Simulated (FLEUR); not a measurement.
# Collinear magnetic orders of TbHg with FLEUR, part 3 of 3

A self-consistent run ends on one state, which hangs on the start. Several orders of TbHg are started in FLEUR and their energies compared.

FLEUR MaX-R8.1; PBE with U = 6.7 eV, J = 0.7 eV on Tb f; all-electron FLAPW, Dirac cores, scalar-relativistic bands.

So far, largest spin moment in the muffin-tin sphere (μB): step 2 (order 1, typed as ferro +) 6.33; step 3 (start 2: antiferro q=(0,0,1/2) +-) 6.28; step 4 (order 3, typed as antiferro q=(0,1/2,1/2) +-) 6.23.

## Step 6: Ranking

Free energies are divided by the number of seeded atoms, so that cells of unlike size compare. Wavevectors q in the names are fractions of the primitive cell's reciprocal vectors.

Orders:

```csv
start,final state,typed order kept,energy over the lowest (meV a seeded atom),largest sphere moment (μB),net moment (μB a primitive cell),mesh matched,CPU time (s)
ferro +,ferromagnetic,yes,0,6.327,6.638,yes,64.73
"antiferro q=(0,0,1/2) +-",antiferromagnetic,yes,29.95,6.276,0,yes,177.6
"antiferro q=(0,1/2,1/2) +-",antiferromagnetic,yes,64.64,6.232,0,yes,287.2
```

## Step 7: Spin–orbit coupling, moments along [001]

Spin–orbit coupling ties the spins to the lattice and lets orbital moments form.

A new self-consistent run of the start ferro +, with the moments along z. Here n_mmp_mat seeds f states of whole m by Hund's three rules. The k list default-1 (kpts.xml, not shown) is a Γ-centred 6×6×6 mesh.

Input file inp.xml:

```
<?xml version="1.0" encoding="UTF-8" standalone="no"?>
<fleurInput fleurInputVersion="0.39">
   <comment>
      TbHg
   </comment>
   <calculationSetup>
      <cutoffs Kmax="3.6" Gmax="10.8" GmaxXC="10.8" numbands="77"/>
      <scfLoop itmax="130" minDistance="0.0001" maxIterBroyd="15" imix="Anderson" alpha="0.05" precondParam="0.0" spinf="2.0" sdNocoIR="T"/>
      <coreElectrons ctail="T" frcor="F" kcrel="0" coretail_lmax="0"/>
      <xcFunctional name="pbe" relativisticCorrections="F"/>
      <magnetism jspins="2"/>
      <soc l_soc="T" theta="0.0" phi="0.0" spav="F"/>
      <expertModes spex="0" secvar="F"/>
      <geometryOptimization l_f="F" forcealpha="1.0" forcemix="BFGS" epsdisp="0.00001" epsforce="0.00001"/>
      <ldaU l_linMix="F" mixParam="0.05" spinf="1.0"/>
   </calculationSetup>
   <cell>
      <bzIntegration valenceElectrons="37.0" mode="hist" fermiSmearingEnergy="0.00183747">
         <kPointListSelection listName="default-1"/>
         <xi:include xmlns:xi="http://www.w3.org/2001/XInclude" href="kpts.xml"> </xi:include>
      </bzIntegration>
      <xi:include xmlns:xi="http://www.w3.org/2001/XInclude" href="sym.xml"> </xi:include>
      <bulkLattice scale="1.0">
         <bravaisMatrix>
            <row-1>    6.9504126862787992     0.0000000000000000     0.0000000000000000</row-1>
            <row-2>    0.0000000000000000     6.9504126862787992     0.0000000000000000</row-2>
            <row-3>    0.0000000000000000     0.0000000000000000     6.9504126862787992</row-3>
         </bravaisMatrix>
      </bulkLattice>
   </cell>
   <atomSpecies>
      <species name="Terbium (T6.001" element="Tb" atomicNumber="65">
         <mtSphere radius="2.8" gridPoints="925" logIncrement="0.014"/>
         <atomicCutoffs lmax="10" lnonsphr="8"/>
         <electronConfig flipSpins="F">
            <coreConfig>(1s1/2) (2s1/2) (2p1/2) (2p3/2) (3s1/2) (3p1/2) (3p3/2) (4s1/2) (3d3/2) (3d5/2) (4p1/2) (4p3/2) (4d3/2) (4d5/2)</coreConfig>
            <valenceConfig>(5s1/2) (5p1/2) (5p3/2) (6s1/2) (4f5/2) (4f7/2)</valenceConfig>
            <stateOccupation state="(4f5/2)" spinUp="3.0" spinDown="0.8571428571429"/>
            <stateOccupation state="(4f7/2)" spinUp="4.0" spinDown="1.1428571428571"/>
         </electronConfig>
         <energyParameters s="6" p="6" d="5" f="4"/>
         <ldaU l="3" U="6.7" J="0.7" l_amf="F"/>
         <lo type="SCLO" l="0" n="5" eDeriv="0"/>
         <lo type="SCLO" l="1" n="5" eDeriv="0"/>
      </species>
      <species name="Mercury (Hg)" element="Hg" atomicNumber="80">
         <mtSphere radius="2.8" gridPoints="925" logIncrement="0.015"/>
         <atomicCutoffs lmax="10" lnonsphr="8"/>
         <electronConfig flipSpins="F">
            <coreConfig>(1s1/2) (2s1/2) (2p1/2) (2p3/2) (3s1/2) (3p1/2) (3p3/2) (4s1/2) (3d3/2) (3d5/2) (4p1/2) (4p3/2) (5s1/2) (4d3/2) (4d5/2) (4f5/2) (4f7/2)</coreConfig>
            <valenceConfig>(5p1/2) (5p3/2) (6s1/2) (5d3/2) (5d5/2)</valenceConfig>
         </electronConfig>
         <energyParameters s="6" p="6" d="5" f="5"/>
         <lo type="SCLO" l="1" n="5" eDeriv="0"/>
      </species>
   </atomSpecies>
   <atomGroups>
      <atomGroup species="Terbium (T6.001">
         <relPos label="                   1">1.000/2.000 1.000/2.000 1.000/2.000</relPos>
         <force calculate="T" relaxXYZ="TTT"/>
      </atomGroup>
      <atomGroup species="Mercury (Hg)">
         <relPos label="                   2">.0000000000 .0000000000 .0000000000</relPos>
         <force calculate="T" relaxXYZ="TTT"/>
      </atomGroup>
   </atomGroups>
   <output dos="F" band="F" slice="F">
      <bandDOS minEnergy="-.5*Htr" maxEnergy="0.5*Htr" sigma="0.015" storeEVData="T"/>
      <plotting iplot="0" polar="F">
         <plot TwoD="T" vec1="  1.0  0.0  0.0" vec2="  0.0  1.0  0.0" vec3="  0.0  0.0  1.0" zero="  0.0  0.0  0.0" file="plot"/>
      </plotting>
      <moessbauerParams electricFieldGradient="F" isomerShift="F" coreHyperfine="F" valenceHyperfine="F"/>
   </output>
</fleurInput>
```

Input file crystal.txt:

```
TbHg
&input film=F cartesian=F /
3.67800000000  0.00000000000  0.00000000000
0.00000000000  3.67800000000  0.00000000000
0.00000000000  0.00000000000  3.67800000000
1.8897261246
1.0 1.0 1.0

2
65 0.50000000000  0.50000000000  0.50000000000 : 6.001
80 0.00000000000  0.00000000000  0.00000000000

&soc 0.0000000 0.0000000 /
&kpt div1=6 div2=6 div3=6 gamma=T /
```

Launch:

```sh
$ OMP_NUM_THREADS=1 inpgen -f crystal.txt > inpgen.log  # inp.xml is then edited as shown
$ OMP_NUM_THREADS=1 mpirun -n 4 fleur_MPI > fleur.log
```

What it wrote:

```text
[banner, memory and clock lines left out]
Welcome to FLEUR        (www.flapw.de)
      MaX-Release 8.1          (www.max-centre.eu)

 ========== k-point set info ==========
 Selected k-point list: default-1
 k-point list type: mesh
 6 x 6 x 6
 Number of k points: 44

 [... set-up left out ...]
 Iteration:     1   Distance:      31.97064886 me/bohr^3
 Iteration:     2   Distance:      27.98587762 me/bohr^3
 Iteration:     3   Distance:      27.50323911 me/bohr^3
 Iteration:     4   Distance:      24.09705155 me/bohr^3
 Iteration:     5   Distance:      27.54844175 me/bohr^3
 Iteration:     6   Distance:      33.95969453 me/bohr^3
 Invalid elements in DFT+U matrix after mixing:
 Reset of history
 Iteration:     7   Distance:      34.02136821 me/bohr^3
 Iteration:     8   Distance:      30.40714573 me/bohr^3
 Iteration:     9   Distance:       5.59375073 me/bohr^3
 Iteration:    10   Distance:       6.00422892 me/bohr^3
[... 15 iterations left out ...]
 Iteration:    26   Distance:       0.01028091 me/bohr^3
 Iteration:    27   Distance:       0.01082478 me/bohr^3
 Iteration:    28   Distance:       0.00785618 me/bohr^3
 Iteration:    29   Distance:       0.00444696 me/bohr^3
 Iteration:    30   Distance:       0.00400766 me/bohr^3
 Iteration:    31   Distance:       0.00105350 me/bohr^3
 Iteration:    32   Distance:       0.00040267 me/bohr^3
 Iteration:    33   Distance:       0.00037699 me/bohr^3
 Iteration:    34   Distance:       0.00011391 me/bohr^3
 Iteration:    35   Distance:       0.00009148 me/bohr^3

 ********************************************************************
 Run finished successfully
 Stop message:
   all done
 ********************************************************************

--- out.xml (last complete iteration) ---
<iteration numberForCurrentRun="   35" overallNumber="   35">
         [... left out ...]
         <bandgap value="0.0315265622" units="eV"/>
         <sumValenceSingleParticleEnergies value="-12.6846565864" units="Htr"/>
         <FermiEnergy value="0.4184065332" units="Htr"/>
         [... left out ...]
         <magneticMomentsInMTSpheres units="muBohr">
            <globalMagMoment atomType="1" vec="0.00000   0.00000   6.25051"/>
            <globalMagMoment atomType="2" vec="0.00000   0.00000   0.01855"/>
         </magneticMomentsInMTSpheres>
         <orbitalMomentsInMTSpheres units="muBohr">
            <globalMagMoment atomType="1" vec="0.00000   0.00000   2.96440"/>
            <globalMagMoment atomType="2" vec="0.00000   0.00000  -0.00026"/>
         </orbitalMomentsInMTSpheres>
         [... left out ...]
         <totalEnergy value="   -31380.9329128525" units="Htr">
            <sumOfEigenvalues value="   -19308.7252133811">
               <coreElectrons value="-19296.0405567947"/>
               <valenceElectrons value="-12.6846565864"/>
            </sumOfEigenvalues>
         [... left out ...]
            <freeEnergy value="-31380.9334690638"/>
            <extrapolationTo0K value="-31380.9331909582"/>
         </totalEnergy>
         [... left out ...]
         <ldaUDensityMatrixConvergence>
            <distance spin="1" distance="0.000000"/>
            <distance spin="2" distance="0.000001"/>
         </ldaUDensityMatrixConvergence>
         <densityConvergence units="me/bohr^3">
            <chargeDensity spin="1" distance="0.0000462557"/>
            <chargeDensity spin="2" distance="0.0000553391"/>
            <overallChargeDensity distance="0.0000451207"/>
            <spinDensity distance="0.0000914776"/>
         </densityConvergence>
      </iteration>
```

The job ended after 79 s (4 MPI ranks of Arm Neoverse V2, shared host; peak memory 0.34 GiB).

This step gave:

```yaml
free_energy: -853918.7014 eV
program_s_band_gap_on_this_mesh_in_a_metal_only_a_level_spacing: 0.03153 eV
magnetization: 6.496 μB
final_state: ferromagnetic
largest_moment: 6.251 μB
orbital_moment_along_the_spin: 2.964 μB
```

Orbital moment in the sphere, along the spin axis by atom:

```
atom  orbital moment in the sphere, along the spin axis (μB)
 Tb1                                                    2.96
 Hg2                                                    0.00
```

## Step 8: Results

| Property | Result |
| --- | --- |
| lowest state found | ferromagnetic (typed ferro +) |
| largest site spin moment | 6.33 μB |
| next finished state | antiferromagnetic, 29.9 meV a seeded atom higher |
| orbital moment on the atom of largest spin, along its spin (spin–orbit run) | 2.96 μB |
| spin plus orbital moment | Tb 9.21 μB |

**Reading.** The lowest state found is ferromagnetic, reached from the start ferro +, with moments up to 6.33 μB. The next finished state costs 30 meV a seeded atom. The orbital moment is parallel to the spin, as Hund's third rule has it for a shell over half filled. The f shell was seeded by Hund's rules, so the run need not end in the lowest state; crystal-field states that mix several m can carry less. Only 3 starts were tried; other patterns of signs, canted and longer-period orders were not. Open f shells have many stationary orbital fillings, so the state need not be the lowest, and spin-only moments miss the orbital part. Under a U the differences between the orders can hold more than exchange, though the occupations look alike.

[Logs and program files are shortened in this print: banners, set-up blocks, solver, clock and traceback lines can be left out without a mark of their own.]

[Logs are printed without paths, hosts, clocks, repeated set-up lines and the standing remarks that a program may print on its own settings, such as how far it seeks lower states.]

[Hosts, paths, dates, database ids (printed as entryN), source tags and the programs' standing remarks are cut or masked in the printed files.]

[Where a cell is said to come from a database of computed structures, the database is the Materials Project.]
